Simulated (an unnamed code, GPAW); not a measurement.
# HfS2 (model structure): accuracy in an optics calculation

Which mesh, basis and number of bands does the spectrum of HfS2 (model structure) need? The cell is first relaxed with the unnamed code.

Main program and level: GPAW 26.7.0; DFT, PBE, plane-wave PAW (GPAW data sets), scalar-relativistic, RPA, optical limit.

## (1) The structure

The cell holds 3 atoms: 1 Hf and 2 S. Cell: a = 3.549 Å, b = 3.549 Å, c = 29.615 Å, α = 90.0°, β = 90.0°, γ = 60.0°. All Ti replaced by Hf in a single layer of TiS2. Vacuum lies along c. The height across the vacuum is the one that the program set for its solve, not the one typed.

## (2) Relaxation

Spectra hang on bond lengths, so the cell is first brought to its minimum.

input.yaml reads:

```yaml
crystal:
  lattice:
    - [3.5494547569, 1.8e-09, 0.0]
    - [1.77486281, 3.0738397936, 0.0]
    - [0.0, 0.0, 18.80506101]
  atoms:
    - { symbol: Hf, position: [0.0, 0.0, 0.50008804] }
    - { symbol: S, position: [0.33278501, 0.33278501, 0.57730387] }
    - { symbol: S, position: [0.66604039, 0.66604039, 0.42269613] }
  periodic: [true, true, false]
kpoints:
  mp_grid: { grid: [7, 7, 1] }
scf:
  occupations: { method: fermi_dirac, width: 0.05 }
hamiltonian:
  xc: pbe
output:
  forces: true
  stress: true
relax:
  f_tol: 0.02
  max_steps: 50
  cell: {}
```

Run with:

```sh
dft run input.yaml --threads 1 --pin off --max-ram 5120MiB --backend cpu --events-out ev --progress --plain --runs-dir out
```

Numbers of over 12 decimals in the logs are rounded to 6 here.

The program printed:

```text
[...]
F+E_penalty+E_count = -17530.20165551 eV   max|allowed force component| = 7.469e-3 eV/Å   (the final SCF, on the basis selected at the relaxed cell)
  cell:  # Å, volume = 342.4023 Å³
    - [3.653831, -8.086360352916546e-5, 0]
    - [1.826985, 3.164270, 0]
    - [0, 0, 29.614816]
  atoms:
    - { symbol: Hf, position: [-0.000334083, -0.000334083, 0.317513] }
    - { symbol: S, position: [0.332912, 0.332912, 0.366288] }
    - { symbol: S, position: [0.666247, 0.666247, 0.268738] }
[key lines of the parts left out:]
SCF converged after 9 iterations
Free energy (F): -17530.201656 eV
Fermi energy:    -5.763268 eV
P = ½ c Tr σ = 0.0041 N/m
```

The job ended after 59 s (1 thread of Arm Neoverse V1, shared host; peak memory 0.48 GiB).

The relaxation ends with a largest force component of 0.0075 eV/Å.

## (3) Ground state

First the ground state: is it a metal or has it a gap?

The cell differs from the one that the last finished run ended in (c 29.615 → 18.805 Å).

gs.py reads:

```python
from ase import Atoms
from ase.dft.bandgap import bandgap
from gpaw import GPAW, PW, FermiDirac

atoms = Atoms(['Hf', 'S', 'S'],
              cell=[[3.653831198710, -0.000080490873, 0.000000000000],
                    [1.826985306496, 3.164270393786, 0.000000000000],
                    [0.000000000000, 0.000000000000, 18.805061010000]],
              scaled_positions=[[0.999665916700, 0.999665916700, 0.500000000000],
                                [0.332999250033, 0.332999250033, 0.576812612900],
                                [0.666332583367, 0.666332583367, 0.423187387100]],
              pbc=[True, True, False])
atoms.calc = GPAW(mode=PW(500), xc='PBE', kpts={'size': (7, 7, 1), 'gamma': True},
                  occupations=FermiDirac(0.05), maxiter=150, txt='gs.txt')
print('energy (eV)', atoms.get_potential_energy())
print('Fermi level (eV)', atoms.calc.get_fermi_level())
print('valence electrons', atoms.calc.get_number_of_electrons())
print('gap (eV)', bandgap(atoms.calc, output=None)[0])
print('direct gap (eV)', bandgap(atoms.calc, direct=True, output=None)[0])
atoms.calc.write('gs.gpw')
```

Run with:

```sh
OMP_NUM_THREADS=1 python gs.py
```

The program printed:

```text
__  _  _
 | _ |_)|_||  |
 |__||  | ||/\| - 26.7.0

Versions:
  Python: 3.12.14
  ASE:    3.29.0
  Numpy:  2.5.5
  Scipy:  1.18.1
  Libxc:  7.0.0

Input parameters:
  mode=PW(ecut=500.0),
  kpts=MonkhorstPack(size=(7, 7, 1), gamma=True),
  maxiter=150,
  occupations=Occupations(name='fermi-dirac', width=0.05, fixmagmom=False),
  xc=XC(name='PBE')

Diagonalizing LCAO Hamiltonian
Converting LCAO to pw mode

[...]
|         17 |         2.861 |     0.000 |
|         18 |         3.198 |     0.000 |

Gap: 1.359 eV
Transition (v -> c):
  (s=0, k=0, n=11, [0.00, 0.00, 0.00]) -> (s=0, k=12, n=12, [0.43, 0.00, 0.00])
Direct/indirect transitions are different
Direct gap: 2.075 eV
Transition at: (s=0, k=0, n=11, [0.00, 0.00, 0.00])
vacuum-level: 3.575  # V

--- standard output ---
energy (eV) -20.432593
Fermi level (eV) -2.198659
valence electrons 24.0
gap (eV) 1.358838
direct gap (eV) 2.074815
[key lines of the parts left out:]
Converged in 15 steps
Free energy:     -20.432593
dipole moment: (19.892874, 11.484572, -0.000075)  # |e|*Ang
```

There is a gap, 1.36 eV on this mesh (points off the mesh can give less), so no carriers' term is needed.

## (4) Bands for the response

The response needs many more empty bands than the density does.

nscf.py reads:

```python
from ase.dft.bandgap import bandgap
from gpaw import GPAW, FermiDirac

calc = GPAW('gs.gpw').fixed_density(kpts={'size': (18, 18, 1), 'gamma': True}, nbands=63, convergence={'bands': 57},
                                    occupations=FermiDirac(0.001), txt='nscf.txt')
print('gap (eV)', bandgap(calc, output=None)[0])
print('direct gap (eV)', bandgap(calc, direct=True, output=None)[0])
print('top band over the Fermi level (eV)', min(calc.get_eigenvalues(kpt=k)[56] for k in range(len(calc.get_ibz_k_points()))) - calc.get_fermi_level())
calc.write('full.gpw', mode='all')
```

Run with:

```sh
OMP_NUM_THREADS=1 python nscf.py
```

The program printed:

```text
Diagonalizing LCAO Hamiltonian
Converting LCAO to pw mode
convergence criteria:
- Maximum integral of absolute [eigenst]ate change: 4e-08 eV^2 / valence electron
maximum number of iterations: 150

SCF iterations
|iter     |      energy | eigst |  dens |
|iter:   1||             | +3.65 |       |
|iter:   2||             | +2.29 |       |
|iter:   3||             | +1.30 |       |
[...]
|iter:  14||             | -6.85 |       |
|iter:  15||             | -7.32 |       |
|iter:  16||             | -7.69c|       |
SCF steps: 16
  __  _  _
 | _ |_)|_||  |
 |__||  | ||/\| - 26.7.0

Versions:
  Python: 3.12.14
  ASE:    3.29.0
  Numpy:  2.5.5
  Scipy:  1.18.1
  Libxc:  7.0.0

Input parameters:
  mode=PW(ecut=500.0),
  convergence={'bands': 57},
  gpts=array([20, 20, 98]),
  kpts=MonkhorstPack(size=(18, 18, 1), gamma=True),
  maxiter=150,
  nbands=63,
  occupations=Occupations(name='fermi-dirac', width=0.001, fixmagmom=False),
  parallel={},
  xc=XC(name='PBE')

--- standard output ---
gap (eV) 1.327378
direct gap (eV) 2.074815
top band over the Fermi level (eV) 20.181813
```

## (5) Dielectric function, RPA

Local fields let the induced charge screen the field inside the cell, which as a rule lowers ε, most along directions where the density is uneven.

df.py reads:

```python
from gpaw.response.df import DielectricFunction

df = DielectricFunction('full.gpw', frequencies={'type': 'nonlinear', 'domega0': 0.03, 'omega2': 8},
                        ecut=60,
                        eta=0.15,
                        nbands=57,
                        truncation='2D',
                        txt='df.txt')
for direction in ['x']:
    df.get_polarizability(xc='RPA', direction=direction, filename=f'df_{direction}.csv')
```

Run with:

```sh
OMP_NUM_THREADS=1 python df.py
```

The program printed:

```text
Using integrator: PointIntegrator
NonLinearFrequencyDescriptor(from 0.000 to 85.358 eV, 526 points)
Nonperiodic BCs:  [False False  True]
Using integrator: PointIntegrator
NonLinearFrequencyDescriptor(from 0.000 to 85.358 eV, 526 points)
Nonperiodic BCs:  [False False  True]

Calculating chi0 body with:
    Ground state adapter containing:
    Number of spins: 1
    Number of kpoints: 324
    Number of irreducible kpoints: 91
    Number of completely occupied states: 12
    Number of partially occupied states: 12

    Linear response parametrization:
    q_c: [0.0, 0.0, 0.0]
[...]
Calculating chi0 optical extensions with:
    Ground state adapter containing:
    Number of spins: 1
    Number of kpoints: 324
    Number of irreducible kpoints: 91
    Number of completely occupied states: 12
    Number of partially occupied states: 12

    Linear response parametrization:
    Number of frequency points: 526
    Planewave cutoff: 60.0
    Number of bands: 57
    Number of planewaves: 215
    Broadening (eta): 0.15
Integrating chi0 head and wings.

Symmetries of q_c:
    Direct symmetries (Uq -> q): 2
    Indirect symmetries (TUq -> q): 2
In total 4 allowed symmetries.

91 groups of equivalent kpoints. 71.913580% reduction.

Integral kind: spectral function wings
```

Values under the direct gap are tails of Lorentzian lines. Absorbance of the free sheet, E ∥ x against photon energy; read off at these points:

```
photon energy (eV)  absorbance of the free sheet, E ∥ x (%)
              0.00                                        0
              0.50                                   0.0151
              1.00                                   0.0754
              1.50                                    0.273
              2.00                                     1.58
              2.50                                     9.09
              2.78                                     11.2
              3.00                                     6.95
              3.50                                     4.89
              4.00                                     3.34
              4.50                                     4.67
              5.00                                     5.75
              5.50                                     11.3
              6.00                                     11.5
              6.39                                     13.2
              6.50                                     13.0
              7.00                                     12.3
              7.50                                     10.0
              8.00                                     9.44
              8.50                                     8.57
              9.00                                     9.33
              9.50                                     8.03
              9.82                                     9.36
             10.00                                     8.69
             10.50                                     6.56
             11.00                                     5.13
             11.50                                     4.11
             12.00                                     4.28
             12.50                                     4.88
             13.00                                     4.91
             13.34                                     5.63
             13.50                                     5.37
             14.00                                     5.47
             14.50                                     5.16
```

The most distinct maxima of the absorbance of the free sheet, E ∥ x lie at 2.78, 6.39 and 13.34 eV, the highest at 6.39 eV. 

## (6) K-mesh of the sum at mesh points

A plain sum over mesh points converges slowly, because sharp features of the joint density of states are sampled at few places.

df.py is that of step 5.

Each run of this series follows a band step on its own mesh, and only the first axis is run.

```
k-mesh of the sum at mesh points  static polarisability along x (Å)  against the last (%)  curve against the last (%)
                           7×7×1                              3.956                +11.02                        21.1
                           9×9×1                              3.702                 +3.88                        13.3
                         12×12×1                               3.59                 +0.74                        10.1
                         18×18×1                              3.563                 +0.00                         0.0
```

The curve's departure is the area between Im ε of a run and of the last, over the area under the last, as far as both reach.

The absorbance of the free sheet has structure finer than the step of the table below, so its rows give means over 0.5 eV, whole bins alone (the curve runs from 0 to 15.0 eV). Peaks (eV: height): 7×7×1 2.55: 15.7, 6.33: 14.8, 7.04: 14.0, 9.75: 11.1, 14.13: 6.50; 12×12×1 2.55: 10.3, 3.10: 9.78, 5.42: 12.1, 6.44: 13.5, 8.58: 9.82, 9.89: 9.57; 18×18×1 2.78: 11.2, 6.39: 13.2, 13.34: 5.63.

The runs together. The absorbance of the free sheet by photon energy; means over each step:

```
photon energy (eV)  7×7×1 (%)  12×12×1 (%)  18×18×1 (%)
               0.5     0.0223       0.0174       0.0168
               1.0      0.111       0.0836       0.0802
               1.5      0.462        0.324        0.300
               2.0       3.24         2.15         1.89
               2.5       12.0         8.33         8.50
               3.0       4.98         8.15         7.60
               3.5       2.89         3.98         4.53
               4.0       4.29         3.40         3.40
               4.5       4.95         4.56         4.50
               5.0       6.42         6.15         6.24
               5.5       10.9         10.8         11.1
               6.0       11.8         12.2         11.8
               6.5       12.2         12.7         12.8
               7.0       12.8         12.3         12.3
               7.5       10.9         10.3         10.3
               8.0       8.53         9.16         9.36
               8.5       9.00         9.19         8.74
               9.0       8.58         8.83         9.18
               9.5       9.64         8.40         8.38
              10.0       8.38         8.81         8.65
              10.5       5.98         6.49         6.60
              11.0       4.98         4.91         4.95
              11.5       4.36         4.17         4.12
              12.0       4.21         4.20         4.27
              12.5       4.99         4.85         4.73
              13.0       4.73         4.91         4.98
              13.5       5.04         5.39         5.43
              14.0       6.09         5.50         5.42
              14.5       5.08         5.11         5.13
```

From 12×12×1 on, the result stays within 1 % of the last run. The curve still moves by 10 % between the last two runs.

## (7) Number of bands

Each empty band adds transitions at higher energy and a little to the static response.

Changes to df.py since step 6:

```diff
@@ -5,3 +5,3 @@
                         eta=0.15,
-                        nbands=57,
+                        nbands=16,
                         truncation='2D',
```

The other runs of the series differ from it in this setting alone.

```
number of bands  static polarisability along x (Å)  against the last (%)
       16 bands                              2.969                -16.69
       19 bands                              3.363                 -5.62
       26 bands                              3.506                 -1.60
       39 bands                              3.543                 -0.58
       57 bands                              3.563                 +0.00
```

(Part 1 of 2 ends here.)

[Machine, clock and banner lines and Python warnings are left out of the logs.]

[Logs are printed without paths, hosts, clocks, repeated set-up lines and the standing remarks that a program may print on its own settings, such as how far it seeks lower states.]

[Hosts, paths, dates, database ids (printed as entryN), source tags and the programs' standing remarks are cut or masked in the printed files.]
